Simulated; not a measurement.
# The self-interstitial Si_i (6-fold void) in SiO2 (P3_221) at charge +3, part 2 of 2

How does the lattice of SiO2 (P3_221) respond to Si_i (6-fold void) at charge +3, and which states lie at the filling edge? The model is a cell of 72 host atoms with 1 Si put in.

Plane-wave PAW DFT, PBEsol; relaxation and single points of a defect supercell at fixed charge in a uniform background.

So far: The starting structure; Geometry, PBEsol.

## (2) Geometry, PBEsol (continued)

Level of this step: plane-wave PAW DFT, PBEsol; relaxation of all atoms of a defect supercell at fixed charge in a uniform background; PAW set soft_1.

The steps of the relaxation:

```csv
step,energy less that of the first step (eV),largest force component (eV/Å)
1,0.0000,5.7179
2,-2.5908,3.5992
3,-4.6035,1.3169
4,-5.4022,1.2181
5,-5.6937,0.6793
6,-5.9693,0.5091
7,-6.1204,0.5423
8,-6.1549,0.2517
9,-6.2175,0.3791
10,-6.2467,0.3013
11,-6.1574,1.3027
12,-6.2621,0.2696
13,-6.2659,0.1996
14,-6.2744,0.0916
15,-6.2752,0.0970
16,-6.2757,0.0470
17,-6.2756,0.0437
18,-6.2757,0.0469
19,-6.2756,0.0440
20,-6.2763,0.0225
21,-6.2763,0.0145
```

Relaxation steps 11, 17, 19 were tried and not accepted.

The atoms that moved most (Å, from the sites as typed, ahead of the random displacement, the mean shift of all atoms taken out):

| atom | dx | dy | dz | length |
| --- | --- | --- | --- | --- |
| Si73 | 0.603 | -0.408 | -0.114 | 0.737 |
| O40 | 0.295 | -0.217 | 0.174 | 0.405 |
| O9 | 0.224 | 0.071 | 0.278 | 0.364 |
| O8 | -0.193 | 0.072 | 0.251 | 0.325 |
| O43 | -0.271 | -0.123 | 0.072 | 0.306 |
| O53 | 0.134 | -0.235 | -0.054 | 0.275 |
| O23 | 0.205 | 0.103 | -0.084 | 0.244 |
| O45 | -0.194 | 0.126 | 0.045 | 0.236 |

The largest force component ends at 0.0145 eV/Å, within the tolerance of 0.02 eV/Å. The energy fell by 6.28 eV, counted from the randomly displaced start.

Neighbours of Si73 at the end:

| atom | distance (Å) |
| --- | --- |
| O43 | 1.732 |
| O9 | 1.809 |
| O23 | 1.859 |
| O40 | 2.177 |
| Si3 | 2.522 |
| O17 | 2.646 |
| O51 | 2.653 |
| Si47 | 2.714 |

Among the atoms that came to bonding distance: O43–Si73 1.73 Å (from 2.63).

## (3) Single point on the relaxed structure

Defect states can disperse in a cell of this size, so the energy is taken again at a 2×2×2 shifted mesh, on the relaxed structure. This run also reports how far each state near the gap is spread, and the spin density at the nuclei.

The sampling is now a 2×2×2 shifted mesh.

The input, qp3_M1.point/input.yaml:

```yaml
crystal:
  checkpoint: "../qp3_M1.relax_smeared.run"
  host: checkpoint
total_charge: 3
basis:
  ecutwfc: 420
  xc_grid: 2
hamiltonian:
  xc: pbesol
  pseudopotentials: { kind: paw, paw: { folder: soft_1 }, xc_functional: pbe }
kpoints:
  mp_grid: { grid: [2, 2, 2], shift: [0.5, 0.5, 0.5] }
magnetization:
  spin_polarized: true
  initial_magnetization: 1
  spin_locking: { lock_magnetization: hard }
scf:
  occupations: { method: fermi_dirac, width: 0.01 }
  max_iter: 100
output:
  forces: true
  eigenvalues: true
  charged_corrections:
    epsilon: [2.49, 2.49, 2.52]
    static_epsilon: [4.63, 4.63, 4.85]
    defect_position: [0.462931, 0.173328, 0.405135]
  eigenstates: { localisation: true }
  populations: true
  efg: {}
  band_densities: [{ bands: [v1, v1] }, { bands: [c1, c1] }]
  write_density: true
  write_potential: true
  volumetric_format: npy
  elf: true
checkpoint:
  read: "../qp3_M1.relax_smeared.run"
  write: "../qp3_M1.point.run"
  compress: false
  write_wavefunctions: false
  write_every: 100000
```

Command:

```sh
$ dft run input.yaml --threads 4 --pin off --max-ram 7536MiB --backend cpu --events-out ev --progress --plain --runs-dir out
```

Numbers of over 12 decimals in the logs are rounded to 6 here.

What it wrote:

```text
[...]
crystal.checkpoint: the structure is that of <dir>, a `relax` run, at its step 21: its result, under pbesol at a charge of 3 e; 73 atoms read, 0 with a starting moment; crystal.structure_sha256 for this input is
[...]
Crystal: 73 atoms, lattice volume = 923.038 Å³
Basis set: ecut = 420 eV, 18049 PW (Γ), exchange–correlation on 144×144×150 points (8 copies of the dense FFT grid, shifted against one another)
Bands: 266, of which v1, the nominal top of the filled ones, is band 193 counted from 1 (192 counted from 0)
Symmetry: 1 space group operations
[...]
k-points: 4 of 8 (time reversal used)
[...]
Stability of the state it starts from, as read at its close in the collinear treatment: not read negative (Ritz values of 1 − χ₀K, real part plus size of imaginary part, from 1.1 to 1.3, by its mixing steps under no symmetry); [...]
Starting moments: Σ|m| = 1 μB on 73 of 73 sites; this step starts from the density that it was given
[...]
iter 1 solved again at ethr=1.72e-7 eV; its pass at ethr=3.10e-3 eV (dr2=6.62e-4 eV) is discarded
[...]
SCF iter   5: F=-42551.719379 eV  HF=-42551.719379 eV  |F-HF|=9.74e-9  |Δ(HF+E_count)|=   4.77e-8  Δρ=8.76e-7 (↑8.73e-7 ↓8.76e-7)  dr2=2.09e-8  dr2_m=1.89e-10  M=1.000 μB ∫|m|=1.045 μB  ethr=2.60e-11  ⟨swp⟩=12.5  Hψ=15512  notcnv=0
SCF 1 converged in 5 iterations: F = -42551.719379 eV  dr2 = 2.09e-8
[...]
SCF converged after 5 iterations
Magnetization: 1.0000 μB (193.0000 up, 192.0000 down)
Absolute magnetization: 1.0455 μB (∫|ρ↑−ρ↓|, with the PAW one-centre terms)
[...]
Per-site moments (μB) at R_I (Å): [(3.15413931088828e-5, 0.665652), (5.152996068550221e-5, 0.664049), (-0.000264064, 0.642170), [... 70 left out ...]
Free energy (F): -42551.719379 eV
[...]
Internal energy: -42551.719379 eV  (E = F + TS)
E sigma→0 (E₀):  -42551.719379 eV
Fermi energy:    4.702746 (↑ 6.042096, ↓ 3.974692) eV
[...]
--- Forces (eV/Å), atoms counted from 1 ---
  atom   1  Si     0.00303173     0.00102452     0.00547812
  atom   2  Si     0.00222075     0.00765592    -0.00255632
  atom   3  Si    -0.01802089    -0.00911248     0.00956785
  [... 3 atoms left out ...]
  atom   7  O      0.00836299     0.00216932    -0.00768615
  [... 1 atom left out ...]
  atom   9  O      0.00514231    -0.01291296    -0.00574520
  [... 7 atoms left out ...]
  atom  17  O      0.00124781     0.00246932     0.00272707
  [... 5 atoms left out ...]
  atom  23  O     -0.00517972     0.01702509    -0.01094929
  [... 13 atoms left out ...]
  atom  37  Si    -0.00563537     0.01083866    -0.00580267
  [... 2 atoms left out ...]
  atom  40  O     -0.01066654     0.00478185     0.02084957
  [... 2 atoms left out ...]
  atom  43  O     -0.00269058     0.00376963    -0.00309441
  [... 7 atoms left out ...]
  atom  51  O      0.00337014    -0.00799991    -0.00343014
  [... 21 atoms left out ...]
  atom  73  Si    -0.00438328    -0.00099408     0.00687004
  max |Σ_I F_I| component: 4.58e-5 eV/Å
--- PAW observables at the nuclei: V_zz in 10²¹ V/m², potentials from the cell's mean, atoms counted from 1 ---
  [... 4 lines on atoms farther from the defect left out ...]
  atom   3  Si V_zz =    -6.408921   η = 0.7453   by run symmetry: allowed
            electrostatic potential = -1353.284438 V   contact ρ = 12818.292359 e/Å³   contact ρ_s (e/Å³): all electrons -0.030324, valence -0.030453
  [... 6 lines on atoms farther from the defect left out ...]
  atom   7  O  V_zz =    +9.554839   η = 0.1520   by run symmetry: allowed
[...]
atom   9  O  V_zz =    -9.010590   η = 0.2338   by run symmetry: allowed
[...]
atom  17  O  V_zz =    +8.376576   η = 0.3871   by run symmetry: allowed
[...]
atom  23  O  V_zz =   -10.690697   η = 0.2178   by run symmetry: allowed
[...]
atom  37  Si V_zz =    +5.917572   η = 0.6433   by run symmetry: allowed
[...]
atom  40  O  V_zz =    -8.119783   η = 0.6905   by run symmetry: allowed
[...]
atom  43  O  V_zz =   -10.412821   η = 0.2145   by run symmetry: allowed
[...]
atom  51  O  V_zz =    +8.952199   η = 0.1983   by run symmetry: allowed
[...]
atom  73  Si V_zz =    +3.431724   η = 0.3292   by run symmetry: allowed
[...]
F Makov-Payne    = n/a  (the rows are of the electrons' constant alone; dft place-levels tells what screens the charge)
[...]
--- Band table (eV; the first three rows and the last of 8) ---
[...]
[... further k-points left out ...]
--- Löwdin populations: 73 sites ---
  site symbol       q [e]    m [muB]
     0     Si      2.2742     0.0001
     1     Si      2.2729     0.0004
     2     Si      2.2797     0.0021
  [... 3 atoms left out ...]
     6      O      6.7009     0.0024
  [... 1 atom left out ...]
     8      O      6.6424     0.0324
  [... 7 atoms left out ...]
    16      O      6.7069     0.0659
  [... 5 atoms left out ...]
    22      O      6.6548     0.0604
  [... 13 atoms left out ...]
    36     Si      2.2774     0.0022
  [... 2 atoms left out ...]
    39      O      6.6852     0.0567
  [... 2 atoms left out ...]
    42      O      6.6411     0.0513
  [... 7 atoms left out ...]
    50      O      6.6993     0.0431
  [... 21 atoms left out ...]
    72     Si      2.7010     0.6171
  spilling = 0.013733 (of n_electrons = 385.000000)
--- Band densities, each state counted as filled ---
  window                                       electrons  max residual (eV)  cut levels
  bands: [v1, v1]                    1.000000 + 1.000000             2.5e-4           0
  bands: [c1, c1]                    1.000000 + 1.000000             1.7e-4           0
```

The job ended after 2.9 min (4 threads of Intel Xeon Platinum 8259CL at 2.50GHz (Skylake/Cascade Lake), shared host; peak memory 4.8 GiB; 11 min of CPU time).

The column dr2 measures how far the density is from self-consistency, as an energy; F and HF (Harris–Foulkes) agree once it is small.

Under PBEsol at a 2×2×2 shifted mesh the largest force component on this structure is 0.02 eV/Å.

From eigenstates.tsv, first k-point; energies on the run's zero. The participation number counts the atoms that a state is spread over, of 73; bands count from 0.

```
spin  band  energy (eV)  occupation  participation  largest share on  share
down   186        2.462        1.00           26.7               O72   0.08
down   187        2.510        1.00           24.5               O44   0.10
down   188        2.556        1.00           22.9               O31   0.10
down   189        2.604        1.00           21.7               O67   0.10
down   190        2.633        1.00           23.6               O68   0.08
down   191        2.676        1.00           18.3               O34   0.11
down   192        5.282        0.00            4.3              Si73   0.45
down   193        8.224        0.00           10.5              Si73   0.23
down   194        8.692        0.00           22.0              Si73   0.14
down   195        8.975        0.00           15.8              Si73   0.19
down   196        9.350        0.00           42.3              Si73   0.09
  up   187        2.508        1.00           24.4               O44   0.10
  up   188        2.554        1.00           22.7               O31   0.10
  up   189        2.603        1.00           21.6               O67   0.10
  up   190        2.632        1.00           23.4               O68   0.08
  up   191        2.675        1.00           18.3               O34   0.11
  up   192        4.136        1.00            4.4              Si73   0.44
  up   193        8.053        0.00            9.4              Si73   0.26
  up   194        8.401        0.00           13.2              Si73   0.22
  up   195        8.644        0.00            8.6              Si73   0.30
  up   196        9.226        0.00           38.5              Si73   0.10
  up   197        9.473        0.00           24.7               Si3   0.11
```

Under PBEsol at the first k-point of a 2×2×2 shifted mesh, the highest filled state is spin up, spread over 4 of 73 atoms, and the lowest empty one, 1.15 eV above it, is spin down, spread over 4 of 73 atoms.

Valence electrons by atom (Löwdin), nearest atoms first, with the excess over far atoms of the same element, which can also hold differences between inequivalent host sites (the log counts sites from 0):

```
atom  distance from the centre (Å)  electrons  excess
Si73                          0.73      2.701   0.425
  O9                          1.86      6.642  -0.084
 O40                          1.96      6.685  -0.041
 O23                          2.04      6.655  -0.071
 O17                          2.06      6.707  -0.019
 Si3                          2.33      2.280   0.003
 O43                          2.38      6.641  -0.085
  O7                          2.43      6.701  -0.025
```

The largest moments in the atoms' spheres: Si73 0.16, O17 0.06, O23 0.06, O40 0.05, O43 0.05, O51 0.04 μB.

Contact couplings A = (2/3) μ0 ge μB gN μN ρs / (2S h), for each element's most abundant magnetic isotope:

| atom | isotope | distance from the centre (Å) | contact spin density (e/Å³) | A (MHz) |
| --- | --- | --- | --- | --- |
| Si73 | 29Si | 0.73 | 17.5 | -2299.8 |
| O23 | 17O | 2.04 | 1.03 | -92.8 |
| O43 | 17O | 2.38 | 1.02 | -91.4 |
| O40 | 17O | 1.96 | 0.744 | -66.9 |
| O17 | 17O | 2.06 | 0.557 | -50.0 |
| O9 | 17O | 1.86 | 0.256 | -23.0 |
| Si39 | 29Si | 3.91 | 0.166 | -21.9 |
| O51 | 17O | 2.75 | 0.195 | -17.5 |
| Si29 | 29Si | 3.69 | 0.0762 | -10.0 |
| Si47 | 29Si | 3.00 | -0.0387 | 5.1 |

Spin density in the ac plane at fractional y = 0.173, through the centre, with atoms of O and Si within 0.45 Å of it.

Ten even steps from '0' (0.00 e/Å³) to '9' (0.26 e/Å³), each cell a mean:
```
0000000000000000000000000000
0000000000000000000000000000
0000000000000000000000000000
0000000000000000000000000000
0000000000000000000000000000
0000000000000000000000000000
0000000000000000000000000000
0000000000000000000000000000
0000000000000000000000000000
0000000000000000120000000000
0000000000000000000000000000
0000000000000122100000000000
0000000000013687310000000000
0000000000026997410000000000
0000000000024643100100000000
0000000000001211000000000000
0000000000000000000000000000
0000000000000000000000000000
0000000000000000000000000000
0000000000000000000000000000
0000000000000000000000000000
0000000000000000000000000000
0000000000000000000000000000
0000000000000000000000000000
```
Columns run along a (9.9 Å), rows up along c (10.9 Å). Atoms in or near the plane, at fractional coordinates: O at (0.12, 0.11), O at (0.20, 0.39), Si at (0.00, 0.67), O at (0.14, 0.61), O at (0.22, 0.90), O at (0.62, 0.09), O at (0.64, 0.61), O at (0.71, 0.88), Si at (0.50, 0.39).

Valence density in the ac plane at fractional y = 0.173, through the centre, with atoms of O and Si within 0.45 Å of it. It is the smooth field of the valence electrons, not physical close to the nuclei.

Values in e/Å³, 13 rows by 16 columns, each cell a mean:
```
0.0 0.1 0.4 2.0 1.4 0.2 0.0 0.0 0.0 0.1 0.3 1.2 0.8 0.2 0.0 0.0
0.0 0.0 0.5 3.2 2.2 0.3 0.1 0.0 0.0 0.1 0.7 4.1 2.5 0.3 0.0 0.0
0.1 0.0 0.1 0.2 0.2 0.1 0.3 0.2 0.1 0.0 0.2 0.6 0.4 0.1 0.2 0.2
0.2 0.2 0.2 0.1 0.0 0.2 0.8 0.8 0.2 0.1 0.1 0.0 0.0 0.1 0.4 0.5
0.5 2.3 3.4 0.6 0.1 0.1 0.4 0.3 0.4 1.8 2.0 0.3 0.1 0.1 0.3 0.3
0.3 1.5 2.5 0.6 0.2 0.3 0.3 0.2 0.3 1.4 1.6 0.4 0.2 0.4 0.6 0.3
0.0 0.1 0.3 0.5 0.4 0.2 0.2 0.2 0.3 0.3 0.4 0.5 0.3 0.2 0.2 0.1
0.0 0.1 0.6 2.6 1.4 0.2 0.1 0.3 0.3 0.4 1.3 2.4 0.6 0.1 0.0 0.0
0.0 0.0 0.3 1.1 0.6 0.1 0.2 0.3 0.3 0.3 0.5 0.8 0.3 0.1 0.1 0.1
0.1 0.0 0.0 0.0 0.0 0.1 0.5 0.8 0.3 0.1 0.0 0.0 0.1 0.3 0.8 0.4
0.4 0.8 0.5 0.1 0.0 0.1 0.4 0.5 0.3 0.4 0.3 0.1 0.1 0.3 0.8 0.5
0.8 3.8 2.5 0.3 0.1 0.2 0.2 0.2 0.7 3.4 2.6 0.3 0.1 0.2 0.2 0.2
0.2 0.6 0.6 0.3 0.2 0.1 0.1 0.1 0.3 1.2 1.1 0.3 0.2 0.2 0.1 0.1
```
Columns run along a (9.9 Å), rows up along c (10.9 Å). Atoms in or near the plane, at fractional coordinates: O at (0.12, 0.11), O at (0.20, 0.39), Si at (0.00, 0.67), O at (0.14, 0.61), O at (0.22, 0.90), O at (0.62, 0.09), O at (0.64, 0.61), O at (0.71, 0.88), Si at (0.50, 0.39).

ELF of down spins in the ac plane at fractional y = 0.173, through the centre, with atoms of O and Si within 0.45 Å of it. It is the smooth field of the valence electrons, not physical close to the nuclei.

Ten even steps from '0' (0.00) to '9' (0.84), each cell a mean:
```
0001489862000001112576310000
0003898985100000027999730000
0015997896200000159978961000
0002799973111000049999841000
1000256421244310015887411221
2100000003678731000122013554
2124420014799841222000025776
1589984002577424798620013443
3898896101222138999940012321
3897896113443148999841356752
1589974136764126888632578872
0134432224554213333332367762
0001368731123332224786223420
0003799972012222468998300000
0015899983112222589998400000
0003899962123432358996201100
0000366520245432113541024531
1000001001477631000000268875
2133310001479831111000368996
2689851000246523576300146873
6999972013332148999720012321
7988972135653279889830123322
4899852124442269999721345421
1455323321110026775322223210
```
Columns run along a (9.9 Å), rows up along c (10.9 Å). Atoms in or near the plane, at fractional coordinates: O at (0.12, 0.11), O at (0.20, 0.39), Si at (0.00, 0.67), O at (0.14, 0.61), O at (0.22, 0.90), O at (0.62, 0.09), O at (0.64, 0.61), O at (0.71, 0.88), Si at (0.50, 0.39).

## (4) Results

```
charge                                                                 : +3
total moment                                                           : 1.00 μB, locked in the input
energy gained in the first finished relaxation of this state as set up : 6.28 eV, from the start as set up
largest displacement from the places given at the start                : 0.74 Å
neighbours of Si73                                                     : O 1.73, O 1.81, O 1.86, O 2.18, Si 2.52, O 2.65, O 2.65 Å
highest filled state at the first k-point                              : spin up, spread over 4 of 73 atoms
lowest empty state at the first k-point                                : 1.15 eV above it, spin down, spread over 4 of 73 atoms
largest contact hyperfine coupling                                     : -2300 MHz (29Si, Si73)
```

In words: At charge +3 the cell relaxes by 6.28 eV from its start (a figure that depends in part on that start) in its first finished relaxation; after the last one (PBEsol) atoms stand up to 0.74 Å from the places given at the start; at the first k-point the highest filled state is spread over 4 of 73 atoms and the lowest empty one lies 1.15 eV above it. The energy fell by 6.276 eV from the randomly displaced start; against the sites as typed, Si73 ends farthest off, by 0.74 Å, once the mean shift is taken out. Si73 ends 0.73 Å from where it was put, so the defect's name tells the start alone. Atoms in the farther half of the cell moved by 0.11 Å (median): the host may distort by itself, the coarse k-points may move its atoms, or the cell is too small for the defect's strain, so these moves and energies may not be those of an isolated defect. Fixed occupations did not converge here, and a width of 0.01 eV did. Limits: PBEsol makes the gap too small and tends to spread out bound carriers.

[Logs are printed without paths, hosts, clocks, repeated set-up lines and the standing remarks that a program may print on its own settings, such as how far it seeks lower states.]

[Hosts, paths, dates, database ids (printed as entryN), source tags and the programs' standing remarks are cut or masked in the printed files.]

[A defect's name tells the site on which it was built; relaxed atoms can leave that site.]

[For some hosts the program warned that the k-mesh of the response run may be too coarse for force constants and the static dielectric constant; such warnings are not shown here.]
